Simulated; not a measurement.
# Bands by layer and vacuum level of bilayer T-MgI2

How far below the vacuum do the levels of bilayer T-MgI2 lie, and where along the normal do they sit?

Program: an electronic-structure code. Level of theory: DFT, PBE, plane-wave PAW, default files, scalar-relativistic, in the first sound run; inputs show where later runs differ. Results are calculated unless marked as measured.

The database entry behind the starting cell has ideal inner coordinates that were not refined, so it need not match the best structure at ambient conditions.

**1. The structure**

Symmetry: P-3m1, No. 164, trigonal system. Conventional cell: a = 4.140 Å, b = 4.140 Å, c = 6.880 Å, α = 90.00°, β = 90.00°, γ = 120.00°. Nearest to I lie 3 Mg at 2.94 Å. Mg has 6 I at 2.94 Å nearest. Farther neighbours and most contacts between anions are not listed.

Coordinates:

```cif
data_structure
_symmetry_space_group_name_H-M 'P 1'
_symmetry_Int_Tables_number 1
_cell_length_a 4.1400
_cell_length_b 4.1400
_cell_length_c 6.8800
_cell_angle_alpha 90.000
_cell_angle_beta 90.000
_cell_angle_gamma 120.000
_cell_volume 102.12
loop_
_atom_site_label
_atom_site_type_symbol
_atom_site_fract_x
_atom_site_fract_y
_atom_site_fract_z
_atom_site_occupancy
I1 I 0.66667 0.33333 0.75000 1
I2 I 0.33333 0.66667 0.25000 1
Mg3 Mg 0.00000 0.00000 0.00000 1
```

**2. The crystal that the slab is cut from**

The crystal itself, as given and without relaxation, is the reference for what the surface changes.

input.yaml reads:

```yaml
crystal:
  lattice:
    - [4.14, 0.0, 0.0]
    - [-2.07, 3.5853451717, 0.0]
    - [0.0, 0.0, 6.88]
  atoms:
    - { symbol: I, position: [0.6666666667, 0.3333333333, 0.75] }
    - { symbol: I, position: [0.3333333333, 0.6666666667, 0.25] }
    - { symbol: Mg, position: [0.0, 0.0, 0.0] }
kpoints:
  mp_grid: { grid: [12, 12, 4] }
scf:
  occupations: { method: fermi_dirac, width: 0.02 }
  n_extra_bands: 12
hamiltonian:
  xc: pbe
  pseudopotentials: { kind: paw }
output:
  forces: true
  stress: true
  efg: { contact_densities: true }
  dos:
    projected: true
    de: 0.05
    e_range: [-30, 12]
    nscf_kmesh: { grid: [12, 12, 6] }
```

The run is started by

```bash
$ dft run input.yaml --threads 4 --pin off --max-ram 12288MiB --backend cpu --events-out ev --progress --plain --runs-dir out
```

Numbers of over 12 decimals in the logs are rounded to 6 here.

Output:

```text
scf.n_extra_bands = 12 over 22 filled bands (N_el = 44.0): the run solves 34 bands
I: output.efg is read without spin–orbit coupling, which moves field gradients at and beside such atoms by some per cent and up to a factor of two; PAW files take it under magnetization.noncollinear and magnetization.spin_orbit
Engine: dft, x86_64-unknown-linux-gnu
Pseudopotentials: kind: paw
Pseudopotential: I, paw, valence charge 17, recommended cutoff 420 eV (normal), I.paw
Pseudopotential: Mg, paw, valence charge 10, recommended cutoff 420 eV (normal), Mg.paw
Functional definition: PBE
  parameter kappa = 0.804
  parameter beta = 0.066725
  exchange = pbe_x(kappa = kappa, mu = beta*pi^2/3)
  correlation = pbe_c(beta = beta)
Crystal: 3 atoms, lattice volume = 102.122 Å³
Basis set: ecut = 420 eV, 1979 PW (Γ), exchange–correlation on 60×60×96 points (8 copies of the dense FFT grid, shifted against one another)
Bands: 34, of which v1, the nominal top of the filled ones, is band 22 counted from 1 (21 counted from 0)
Symmetry: 12 space group operations
Space group: P-3m1 (ITA 164), of the structure as read, at distance tolerance 4.7e-5 Å
k-points: 69 of 576
Non-local potential: I, projectors of the file, l = 0: 2, l = 1: 2, l = 2: 2, l = 3: 2
Non-local potential: Mg, projectors of the file, l = 0: 3, l = 1: 2, l = 2: 1
PAW form: soft (Blöchl's): semilocal exchange-correlation on the pseudo side does not see the compensation charge
PAW one-centre angular grid: I, 590 points (default); XC on 64 Gauss nodes
PAW one-centre angular grid: Mg, 110 points (default); XC on 64 Gauss nodes
Initial density: superposition of atomic densities (neutral atoms: chi_scale 0, normalization atom), corrected by the library's trained network
Initial wavefunctions: pseudopotential atomic-orbital guess
Functional: x = pbe(κ = 0.804, μ = 0.219515), c = pbe(β = 0.066725)
SCF iter   1: F=—  HF=-16952.766350 eV  |F-HF|=—  |Δ(HF+E_count)|=         —  Δρ=6.76e-4  dr2=2.98e-4  ethr=1.77e-3  ⟨swp⟩=7.7  Hψ=12547  notcnv=0  defer=100
preconditioner: auto → Resta (q_TF=auto, 2.371 Å⁻¹)  ε∞=2.3  [insulator: Δε(μ)=3.481 eV  Ē_g=12.736 eV  σ=0.020 eV  W_gap=1.00  n_scr=22 (ndim 8)  ℏωp=14.7 eV  f_vac=0.077  D(μ)=0.00/eV (n_scr^D=0)  ε∞_Penn≈2.3]
SCF iter   2: F=—  HF=-16952.765727 eV  |F-HF|=—  |Δ(HF+E_count)|=   6.23e-4  Δρ=5.08e-4  dr2=5.11e-4  ethr=6.77e-7  ⟨swp⟩=3.0  Hψ=4981  notcnv=0  defer=344
SCF iter   3: F=—  HF=-16952.765676 eV  |F-HF|=—  |Δ(HF+E_count)|=   5.12e-5  Δρ=2.68e-4  dr2=8.26e-5  ethr=6.77e-7  ⟨swp⟩=2.5  Hψ=2982  notcnv=0  defer=344
SCF iter   4: F=—  HF=-16952.765740 eV  |F-HF|=—  |Δ(HF+E_count)|=   6.40e-5  Δρ=7.08e-5  dr2=4.26e-6  ethr=1.88e-7  ⟨swp⟩=3.0  Hψ=3282  notcnv=0  defer=344
SCF iter   5: F=—  HF=-16952.765747 eV  |F-HF|=—  |Δ(HF+E_count)|=   7.75e-6  Δρ=3.95e-5  dr2=3.68e-6  ethr=9.68e-9  ⟨swp⟩=3.0  Hψ=3417  notcnv=0  defer=344
SCF iter   6: F=—  HF=-16952.765747 eV  |F-HF|=—  |Δ(HF+E_count)|=   3.13e-7  Δρ=7.68e-6  dr2=1.25e-7  ethr=8.37e-9  ⟨swp⟩=3.0  Hψ=3301  notcnv=0  defer=344
SCF iter   7: F=-16952.765747 eV  HF=-16952.765747 eV  |F-HF|=3.49e-9  |Δ(HF+E_count)|=   7.83e-8  Δρ=1.29e-6  dr2=1.55e-9  ethr=2.27e-10  ⟨swp⟩=11.5  Hψ=11776  notcnv=0
SCF 1 converged in 7 iterations: F = -16952.765747 eV  dr2 = 1.55e-9
  greatest PAW one-centre occupation: 1.000 electrons in one spin orbital (limit 2), on the Mg atom at site 2 (counted from 0), in its partial waves of l = 0
NSCF: frozen V_eff on 100 k-points
SCF converged after 7 iterations
Free energy (F): -16952.765747 eV
Harris-Foulkes:  -16952.765747 eV  (|F-HF|=3.49e-9)
Internal energy: -16952.765747 eV  (E = F + TS)
E sigma→0 (E₀):  -16952.765747 eV
Fermi energy:    6.710738 eV
--- Per-component energies (eV) ---
  E_band       = -1121.530387
  E_kinetic    = 453.621142
  E_local      = -5732.971414  (includes V_loc(G=0)·N_el)
  E_nonlocal   = -85.771139
  E_hartree    = 2700.932664
  E_xc         = -285.121774
  E_vxc        = -294.631633  (∫ρ·V_xc dr)
  E_paw        = -9926.202427  (= ΣΔE_a)
  E_vpaw       = -863.642358  (= ΣTr[D̂ρ^β])
  E_aug_tail   = -0.000018  (compensation charges beyond the density's cutoff)
  E_ewald      = -4077.252780
  E_smearing   = -0.000000  (= −TS)
  E_closure    = -0.000000  (closes the sum)
  Σ components = -16952.765747   (vs F -16952.765747, Δ=0.00e0)
--- Forces (eV/Å), atoms counted from 1 ---
  atom   1  I      0.00000000    -0.00000000     0.24531774
  atom   2  I      0.00000000     0.00000000    -0.24531774
  atom   3  Mg     0.00000000    -0.00000000     0.00000000
  max |Σ_I F_I| component: 2.63e-31 eV/Å
--- Stress (GPa, compression-positive) ---
        0.834159       0.000000       0.000000
        0.000000       0.834159       0.000000
        0.000000       0.000000       0.274173
  P = ⅓ Tr σ = 0.6475 GPa (6.475 kbar)
--- PAW observables at the nuclei: V_zz in 10²¹ V/m², potentials from the cell's mean, atoms counted from 1 ---
  atom   1  I  V_zz =    -1.674856   η = 0.0000   by run symmetry: allowed
            electrostatic potential = -8886.804171 V   contact ρ = 1603927.210667 e/Å³
  atom   2  I  V_zz =    -1.674856   η = 0.0000   by run symmetry: allowed
            electrostatic potential = -8886.804171 V   contact ρ = 1603927.210667 e/Å³
  atom   3  Mg V_zz =    -0.066621   η = 0.0000   by run symmetry: allowed
            electrostatic potential = -1099.816355 V   contact ρ = 7796.961976 e/Å³
--- Band table (eV; the first three rows and the last of 69) ---
  k-point 0: bands = [... 18 lower, 4.6004, 4.9421, 4.9658, 4.9658, 8.6077, 9.8332, 11.7907, 11.7907, ... 8 higher]
  k-point 1: bands = [... 18 lower, 4.6463, 4.6463, 4.9178, 4.9178, 9.1700, 9.8810, 11.6819, 11.6819, ... 8 higher]
  k-point 2: bands = [... 18 lower, 4.7224, 4.7224, 4.8396, 4.8396, 9.6764, 9.9013, 11.5920, 11.5920, ... 8 higher]
  k-point 68: bands = [... 18 lower, 2.2442, 2.7313, 4.4137, 4.4137, 9.6599, 10.5705, 10.5705, 12.1789, ... 8 higher]
```

Elapsed: 6.1 s, on 4 threads of Intel Xeon Platinum 8488C (Sapphire Rapids), shared host; peak memory 0.62 GiB.

In the SCF lines HF is the Harris–Foulkes energy and dr2 the Hartree energy of the density residual, in eV; the loop may stop once dr2 is under the threshold and the program's other checks hold. Hψ counts applications of the Hamiltonian.

This step gave:

```yaml
free_energy: -16952.7657 eV
fermi_energy: 6.711 eV
symmetry_operations: 12
pressure: 0.6475 GPa
gap_on_the_k_mesh: 3.492 eV
zero_of_energy: valence-band maximum
share_of_occupied_states_in_no_projected_shell: 0.0143 of the occupied states in the window
```

Maxima picked by a test of local sharpness, so broad peaks and shoulders can be missing; peaks within 0.45 eV of a curve's cut are left out. Valence peaks, by row:

```
photon energy (eV)  binding energy (eV)  height (% of the maximum within 13 eV)  main shell  its share (%)
              21.2                3.162                                   46.71        I 5p          98.38
              21.2               0.6124                                     100        I 5p          99.97
              40.8                11.26                                   32.71        I 5s          94.93
              40.8                3.162                                    52.6        I 5p          86.89
              40.8               0.6124                                     100        I 5p          99.44
                60                11.26                                     100        I 5s          98.25
                60                3.162                                   31.75        I 5p          62.94
                60               0.6124                                   44.58        I 5p          97.54
              1487                11.21                                     100        I 5s           99.3
              1487                3.162                                   34.28        I 5p          89.22
              1487               0.6124                                   66.77        I 5p          99.65
              8048                11.21                                     100        I 5s          99.69
              8048                3.162                                   18.43        I 5p          87.57
              8048               0.6124                                   35.29        I 5p          99.48
```

Recipe: projected DOS times atomic cross section and asymmetry factor (linear light, 0° from the polarisation), occupied states only, Fermi edge at 20 K, a Lorentzian width of 0.2 eV growing by 0 eV per eV of binding energy, and a resolution of 0.15 eV. Curves are cut 10 eV under the photon energy, above any shell that the free atom's threshold puts out of reach, or at the lower edge of the window: 10.2 eV at 21.2 eV, 13.5 eV at 40.8 eV, 13.5 eV at 60 eV, 13.5 eV at 1486.7 eV and 13.5 eV at 8047.8 eV. Matrix elements of the solid and inelastic losses aren't modelled, nor non-dipole terms, which matter above 3 keV.

Share of each shell in the spectrum's area (%), by photon energy:

```
shell  21.2 eV  40.8 eV  60 eV  1486.7 eV  8047.8 eV
 I 5s      0.0      9.0   39.5       32.5       48.0
 I 5p     99.7     87.8   53.3       66.5       51.6
Mg 3s      0.3      2.8    6.1        1.0        0.4
```

Cross sections used, in Mb an electron:

```
shell  21.2 eV  40.8 eV  60 eV  1486.7 eV  8047.8 eV
 I 5s        -    0.050  0.063     9.6e-4     3.8e-5
 I 5p      1.9     0.19  0.062     7.5e-4     1.8e-5
Mg 3s     0.12    0.085  0.058     1.8e-4     2.0e-6
```

(Part 1 of 5 ends here.)

[Logs are printed without paths, hosts, clocks, repeated set-up lines and the standing remarks that a program may print on its own settings, such as how far it seeks lower states.]

[Hosts, paths, dates, database ids (printed as entryN), source tags and the programs' standing remarks are cut or masked in the printed files.]

[Maps of the electrostatic potential energy from the program leave out the sawtooth potential of an applied field or a dipole correction, so their vacuum need not be flat; work functions include it.]
